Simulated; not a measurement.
# MgF2 (P4_2/mnm): Lu_Mg, q = +1, part 2 of 2

How does the lattice of MgF2 (P4_2/mnm) respond to Lu_Mg at charge +1, and which states lie at the filling edge? The model is a cell of 72 host atoms with 1 Mg taken out and 1 Lu put in.

Plane-wave PAW DFT, PBEsol; relaxation and single points of a defect supercell at fixed charge in a uniform background.

So far: Set-up; Relaxing the atoms, PBEsol.

**3. Single point**

Level of this step: plane-wave PAW DFT, PBEsol; single point of a charged defect supercell on the structure relaxed with PBEsol; PAW set soft_1.

Defect states can disperse in a cell of this size, so the energy is taken again at a 2×2×2 shifted mesh, on the relaxed structure. This run also reports how far each state near the gap is spread.

The sampling is now a 2×2×2 shifted mesh.

Input file qp1.point/input.yaml:

```yaml
crystal:
  checkpoint: "../qp1.relax.run"
  host: checkpoint
total_charge: 1
basis:
  ecutwfc: 420
  xc_grid: 2
hamiltonian:
  xc: pbesol
  pseudopotentials: { kind: paw, paw: { folder: soft_1 }, xc_functional: pbe }
kpoints:
  mp_grid: { grid: [2, 2, 2], shift: [0.5, 0.5, 0.5] }
scf:
  occupations: { method: fermi_dirac, width: 0.01 }
  max_iter: 100
output:
  forces: true
  eigenvalues: true
  charged_corrections:
    epsilon: [2.03, 2.03, 2.06]
    static_epsilon: [5.73, 5.73, 4.84]
    defect_position: [0.5, 0.5, 0.666667]
  eigenstates: { localisation: true }
  populations: true
  band_densities: [{ bands: [v1, v1] }, { bands: [c1, c1] }]
  write_density: true
  write_potential: true
  volumetric_format: npy
checkpoint:
  read: "../qp1.relax.run"
  write: "../qp1.point.run"
  compress: false
  write_wavefunctions: false
  write_every: 100000
```

Command:

```sh
$ dft run input.yaml --threads 4 --pin off --max-ram 7536MiB --backend cpu --events-out ev --progress --plain --runs-dir out
```

Numbers of over 12 decimals in the logs are rounded to 6 here.

Log:

```text
[...]
crystal.checkpoint: the structure is that of <dir>, a `relax` run, at its step 5: its result, under pbesol at a charge of 1 e; 72 atoms read, 0 with a starting moment; crystal.structure_sha256 for this input is
Lu: projections on atomic orbitals take those of the free atom [Kr 4d10] 4f14 5s2 5p6 5d1 6s2, of charge +0.00 (hamiltonian.pseudopotentials.projection_atoms); the dataset's partial waves leave at most 4.6e-5 of an orbital's norm unspanned inside its sphere
[...]
Crystal: 72 atoms, lattice volume = 791.292 Å³
Basis set: ecut = 420 eV, 15483 PW (Γ), exchange–correlation on 128×128×128 points (8 copies of the dense FFT grid, shifted against one another)
Bands: 367, of which v1, the nominal top of the filled ones, is band 295 counted from 1 (294 counted from 0)
Symmetry: 1 space group operations
[...]
k-points: 4 of 8 (time reversal used)
[...]
SCF iter   3: F=-97138.592224 eV  HF=-97138.592224 eV  |F-HF|=2.76e-9  |Δ(HF+E_count)|=   5.14e-7  Δρ=2.62e-6  dr2=2.38e-8  ethr=1.69e-11  ⟨swp⟩=11.0  Hψ=9950  notcnv=0
SCF 1 converged in 3 iterations: F = -97138.592224 eV  dr2 = 2.38e-8
[...]
SCF converged after 3 iterations
Free energy (F): -97138.592224 eV
[...]
Internal energy: -97138.592224 eV  (E = F + TS)
E sigma→0 (E₀):  -97138.592224 eV
Fermi energy:    6.268889 eV
[...]
--- Forces (eV/Å), atoms counted from 1 ---
  atom   1  Mg    -0.00260017    -0.00393795     0.00196474
  atom   2  Mg    -0.00003128     0.00407383     0.00472974
  [... 12 atoms left out ...]
  atom  15  F      0.01791982     0.01781689    -0.00020277
  [... 12 atoms left out ...]
  atom  28  F      0.00990140    -0.00834399     0.01320194
  [... 5 atoms left out ...]
  atom  34  F      0.00955434    -0.01073532    -0.01359368
  atom  35  F      0.00157898     0.00043610     0.00007971
  [... 12 atoms left out ...]
  atom  48  F     -0.01117276     0.01195455     0.01587779
  [... 5 atoms left out ...]
  atom  54  F     -0.01223245     0.01052444    -0.01532259
  [... 1 atom left out ...]
  atom  56  Mg    -0.00397281    -0.00172282     0.00305151
  [... 5 atoms left out ...]
  atom  62  Mg    -0.00198730    -0.00333970    -0.00254046
  [... 5 atoms left out ...]
  atom  68  Lu     0.00367037    -0.00456602     0.00000233
  [... 2 atoms left out ...]
  atom  71  F     -0.01622197    -0.01630122     0.00025092
  [... 1 atom left out ...]
  max |Σ_I F_I| component: 1.04e-5 eV/Å
[...]
F Makov-Payne    = n/a  (the rows are of the electrons' constant alone; dft place-levels tells what screens the charge)
[...]
--- Band table (eV) ---
[...]
[... further k-points left out ...]
--- Löwdin populations: 72 sites ---
  site symbol       q [e]
     0     Mg      8.3422
     1     Mg      8.3414
  [... 12 atoms left out ...]
    14      F      7.5928
  [... 12 atoms left out ...]
    27      F      7.5961
  [... 5 atoms left out ...]
    33      F      7.5961
    34      F      7.7654
  [... 12 atoms left out ...]
    47      F      7.5965
  [... 5 atoms left out ...]
    53      F      7.5965
  [... 1 atom left out ...]
    55     Mg      8.3314
  [... 5 atoms left out ...]
    61     Mg      8.3314
  [... 5 atoms left out ...]
    67     Lu     23.7606
  [... 2 atoms left out ...]
    70      F      7.5928
  [... 1 atom left out ...]
  spilling = 0.004054 (of n_electrons = 590.000000)
--- Band densities, each state counted as filled ---
  window                                       electrons  max residual (eV)  cut levels
  bands: [v1, v1]                               2.000000             1.6e-9           0
  bands: [c1, c1]                               2.000000             2.5e-4           0
```

Run time: 90 s. Hardware: 4 threads of Arm Neoverse V1, shared host; peak memory 4.8 GiB.

Under PBEsol at a 2×2×2 shifted mesh the largest force component on this structure is 0.02 eV/Å.

From eigenstates.tsv, first k-point; energies on the run's zero. The participation number counts the atoms that a state is spread over, of 72; bands count from 0.

| spin | band | energy (eV) | occupation | participation | largest share on | share |
| --- | --- | --- | --- | --- | --- | --- |
| both | 289 | 2.264 | 2.00 | 4.9 | Lu68 | 0.44 |
| both | 290 | 2.314 | 2.00 | 22.9 | Lu68 | 0.12 |
| both | 291 | 2.321 | 2.00 | 25.1 | Lu68 | 0.13 |
| both | 292 | 2.346 | 2.00 | 22.2 | Lu68 | 0.12 |
| both | 293 | 2.383 | 2.00 | 19.8 | F4 | 0.07 |
| both | 294 | 2.546 | 2.00 | 34.5 | F4 | 0.05 |
| both | 295 | 9.986 | 0.00 | 44.7 | Lu68 | 0.09 |
| both | 296 | 10.604 | 0.00 | 4.1 | Lu68 | 0.48 |
| both | 297 | 10.944 | 0.00 | 2.6 | Lu68 | 0.60 |
| both | 298 | 10.959 | 0.00 | 2.8 | Lu68 | 0.57 |
| both | 299 | 11.289 | 0.00 | 51.7 | Lu68 | 0.04 |

Under PBEsol at the first k-point of a 2×2×2 shifted mesh, the highest filled state is spread over 34 of 72 atoms, and the lowest empty one, 7.44 eV above it, is spread over 45 of 72 atoms.

Löwdin populations of the atoms near the centre, and their excess over far atoms of the same element, which can also hold differences between inequivalent host sites (the log counts sites from 0):

| atom | distance from the centre (Å) | electrons | excess |
| --- | --- | --- | --- |
| Lu68 | 0.00 | 23.761 | - |
| F15 | 2.10 | 7.593 | -0.182 |
| F71 | 2.10 | 7.593 | -0.182 |
| F28 | 2.11 | 7.596 | -0.178 |
| F48 | 2.12 | 7.597 | -0.178 |
| F34 | 2.12 | 7.596 | -0.178 |
| F54 | 2.12 | 7.597 | -0.178 |
| Mg62 | 3.15 | 8.331 | -0.010 |

Smooth density of the highest filled band in the ab plane at fractional z = 0.667, through the centre, with atoms of Mg and F and Lu within 0.45 Å of it.

Ten steps, logarithmic in the rise over the least value, from '0' (0.000 Å⁻³) to '9' (0.059 Å⁻³), each cell a mean:
```
00000000000000000000121000
00000002331000000001355200
00000014762100000002598321
00000014787410000002589851
00000002377410000000138741
00111000134200000000024421
01354100011000013200001100
01487320000000025421000000
01368741000000012541000000
00036631000000000221000000
00012210000034200000000000
00000000000267400000000000
00000000000256300000111000
00000001110011000001353100
00000002430000000002586310
00000002553100000001478630
00000000243100000000147620
01222000011000122100023210
02465100000000146410001000
03797421000000258752000000
02579841000000146873100000
00147631000000003542000000
00023310000000001111000000
00000000000000000000000000
```
Columns run along a (9.3 Å), rows up along b (9.3 Å). Atoms in or near the plane, at fractional coordinates: Mg at (0.00, 0.00), F at (0.34, 0.34), F at (0.15, 0.15), Mg at (0.00, 0.50), F at (0.35, 0.84), F at (0.16, 0.65), Mg at (0.50, 0.00), F at (0.84, 0.35), F at (0.65, 0.16), Lu at (0.50, 0.50), F at (0.85, 0.85), F at (0.66, 0.66).

Smooth density of the lowest empty band in the ab plane at fractional z = 0.667, through the centre, with atoms of Mg and F and Lu within 0.45 Å of it.

Values in Å⁻³, 13 rows by 16 columns, each cell a mean:
```
0.002 0.003 0.003 0.003 0.003 0.002 0.002 0.002 0.002 0.003 0.004 0.003 0.002 0.001 0.001 0.001
0.003 0.003 0.003 0.003 0.001 0.009 0.007 0.002 0.004 0.004 0.003 0.002 0.001 0.011 0.005 0.001
0.003 0.003 0.003 0.003 0.001 0.016 0.011 0.003 0.005 0.004 0.003 0.002 0.001 0.005 0.002 0.001
0.003 0.002 0.002 0.002 0.003 0.006 0.009 0.012 0.009 0.002 0.004 0.002 0.002 0.002 0.002 0.003
0.003 0.002 0.021 0.016 0.005 0.018 0.033 0.037 0.015 0.003 0.024 0.006 0.002 0.003 0.003 0.004
0.003 0.002 0.002 0.002 0.009 0.027 0.061 0.044 0.006 0.001 0.004 0.004 0.004 0.004 0.004 0.003
0.003 0.003 0.004 0.005 0.009 0.016 0.019 0.005 0.007 0.028 0.026 0.013 0.006 0.003 0.003 0.002
0.003 0.004 0.004 0.004 0.002 0.004 0.002 0.004 0.036 0.067 0.035 0.013 0.003 0.009 0.002 0.003
0.004 0.003 0.003 0.002 0.002 0.022 0.008 0.008 0.024 0.027 0.018 0.008 0.004 0.026 0.003 0.002
0.003 0.002 0.001 0.001 0.001 0.002 0.002 0.006 0.009 0.006 0.004 0.003 0.002 0.001 0.002 0.003
0.002 0.001 0.011 0.003 0.002 0.003 0.003 0.004 0.003 0.005 0.028 0.004 0.002 0.003 0.003 0.003
0.002 0.001 0.007 0.002 0.002 0.003 0.004 0.004 0.003 0.002 0.005 0.002 0.003 0.003 0.003 0.003
0.002 0.001 0.002 0.002 0.003 0.003 0.004 0.002 0.003 0.003 0.003 0.003 0.003 0.003 0.003 0.002
```
Columns run along a (9.3 Å), rows up along b (9.3 Å). Atoms in or near the plane, at fractional coordinates: Mg at (0.00, 0.00), F at (0.34, 0.34), F at (0.15, 0.15), Mg at (0.00, 0.50), F at (0.35, 0.84), F at (0.16, 0.65), Mg at (0.50, 0.00), F at (0.84, 0.35), F at (0.65, 0.16), Lu at (0.50, 0.50), F at (0.85, 0.85), F at (0.66, 0.66).

Electrostatic potential energy in the ab plane at fractional z = 0.667, through the centre, with atoms of Mg and F and Lu within 0.45 Å of it. With pseudopotentials it is smooth inside the atoms' cores, unlike the true potential.

Ten even steps from '_' (-63 eV) to '@' (11 eV), each cell a mean:
```
__::##@@@@@@@@@@@@@@%%++..__::##@@@@@@@@@@@@@@%%++__
++##%%@@@@@@@@@@@@%%@@%%**++##%%@@@@@@@@@@%%%%%%%%**
%%@@@@@@@@@@@@@@++==++%%@@%%@@@@@@@@@@@@%%==--++%%@@
@@@@@@@@@@@@@@##--::==%%@@@@@@@@@@@@@@@@##--::==%%@@
@@@@@@@@@@@@@@%%++==++@@@@@@@@@@@@@@@@@@@@++++**@@@@
@@@@@@@@@@@@@@@@@@%%@@@@@@@@@@@@@@@@@@@@@@@@@@@@@@@@
@@@@@@%%##%%@@@@@@@@@@@@@@@@@@@@##++##@@@@@@@@@@@@@@
@@@@%%==--++%%@@@@@@@@@@@@@@@@%%==--==%%@@@@@@@@@@@@
@@@@##==--==%%@@@@@@@@@@%%%%%%##==--==%%@@@@@@@@@@@@
##%%%%**++##@@@@@@@@%%##**++**%%##**%%@@@@@@@@@@%%%%
::++%%@@@@@@@@@@@@@@##==..__::**%%@@@@@@@@@@@@@@##--
__..##@@@@@@@@@@@@%%##::______==%%@@@@@@@@@@@@%%++__
__::##@@@@@@@@@@@@@@##--____..++%%@@@@@@@@@@@@%%**..
++##%%@@@@@@@@@@@@%%%%**----==##%%@@@@@@@@%%##%%%%**
%%@@@@@@@@@@@@%%++==**%%####%%%%@@@@@@@@##==--**@@@@
@@@@@@@@@@@@@@**--::++@@@@@@@@@@@@@@@@@@**----++@@@@
@@@@@@@@@@@@@@##====**@@@@@@@@@@@@@@@@@@%%++++##@@@@
@@@@@@@@@@@@@@@@%%%%@@@@@@@@@@@@@@@@@@@@@@@@@@@@@@@@
@@@@@@####%%@@@@@@@@@@@@@@@@@@@@****%%@@@@@@@@@@@@@@
@@@@##==--++@@@@@@@@@@@@@@@@@@**----++@@@@@@@@@@@@@@
@@@@**----++@@@@@@@@@@@@@@@@@@**----++@@@@@@@@@@@@@@
##%%%%**++%%@@@@@@@@@@%%%%%%%%%%##**%%@@@@@@@@@@%%%%
::++%%@@@@@@@@@@@@@@@@##--::++%%@@@@@@@@@@@@@@@@##--
__..##@@@@@@@@@@@@@@%%==____..##@@@@@@@@@@@@@@%%++__
```
Columns run along a (9.3 Å; values clipped at the 3rd and 97th percentile), rows up along b (9.3 Å). Atoms in or near the plane, at fractional coordinates: Mg at (0.00, 0.00), F at (0.34, 0.34), F at (0.15, 0.15), Mg at (0.00, 0.50), F at (0.35, 0.84), F at (0.16, 0.65), Mg at (0.50, 0.00), F at (0.84, 0.35), F at (0.65, 0.16), Lu at (0.50, 0.50), F at (0.85, 0.85), F at (0.66, 0.66).

From the caveats of place-levels on the PBEsol run of this state at a 2×2×2 shifted mesh, each cut to its opening words:

- charge +1: it parts from the run at its places by a charge that spreads by about 2.9 Å along one vector (1.6 Å or more is wide), by its potential at epsilon [2.03, 2.03, [...]
- charge +1: its alignment with the host at atomic sites is doubtful: the mean over the far sites moves by +0.0649 eV from their farther parts to their nearer, more than [...]
- charge +1: its displacements don't fall off away from the defect: farther atoms stand 0.023 Å off the host's places

**4. What came out**

* charge: +1
* total moment: none, the run has no spin polarisation
* energy gained in the first finished relaxation of this state as set up: 2.01 eV, from the randomly displaced start
* largest displacement from the ideal sites: 0.12 Å
* neighbours of Lu68: F 2.10, F 2.10, F 2.12, F 2.12, F 2.12, F 2.12 Å
* move of Lu68 off its site: 0.00 Å
* highest filled state at the first k-point: spread over 34 of 72 atoms
* lowest empty state at the first k-point: 7.44 eV above it, spread over 45 of 72 atoms

**Reading.** At charge +1 the cell relaxes by 2.01 eV from its start (a figure that depends in part on that start) in its first finished relaxation; after the last one (PBEsol) atoms stand up to 0.12 Å from the ideal sites; at the first k-point the highest filled state is spread over 34 of 72 atoms and the lowest empty one lies 7.44 eV above it. place-levels (PBEsol) holds charge +1 at 0 μB, and puts (+1/0) at 6.94 eV above the valence top, with a gap of 6.89 eV. The energy fell by 2.010 eV from the randomly displaced start; against the sites as typed, F34 ends farthest off, by 0.12 Å, once the mean shift is taken out. Against a neutral run at the same places, place-levels reads the difference in charge as wide (2.95 Å where it is widest against the cell, wide from 1.61 Å); the carrier so read can be that of either run. Keep in mind: PBEsol makes the gap too small and tends to spread out bound carriers; spin–orbit coupling, which can matter with heavy atoms, is left out.

[Logs are printed without paths, hosts, clocks, repeated set-up lines and the standing remarks that a program may print on its own settings, such as how far it seeks lower states.]

[Hosts, paths, dates, database ids (printed as entryN), source tags and the programs' standing remarks are cut or masked in the printed files.]

[A defect's name tells the site on which it was built; relaxed atoms can leave that site.]

[For some hosts the program warned that the k-mesh of the response run may be too coarse for force constants and the static dielectric constant; such warnings are not shown here.]
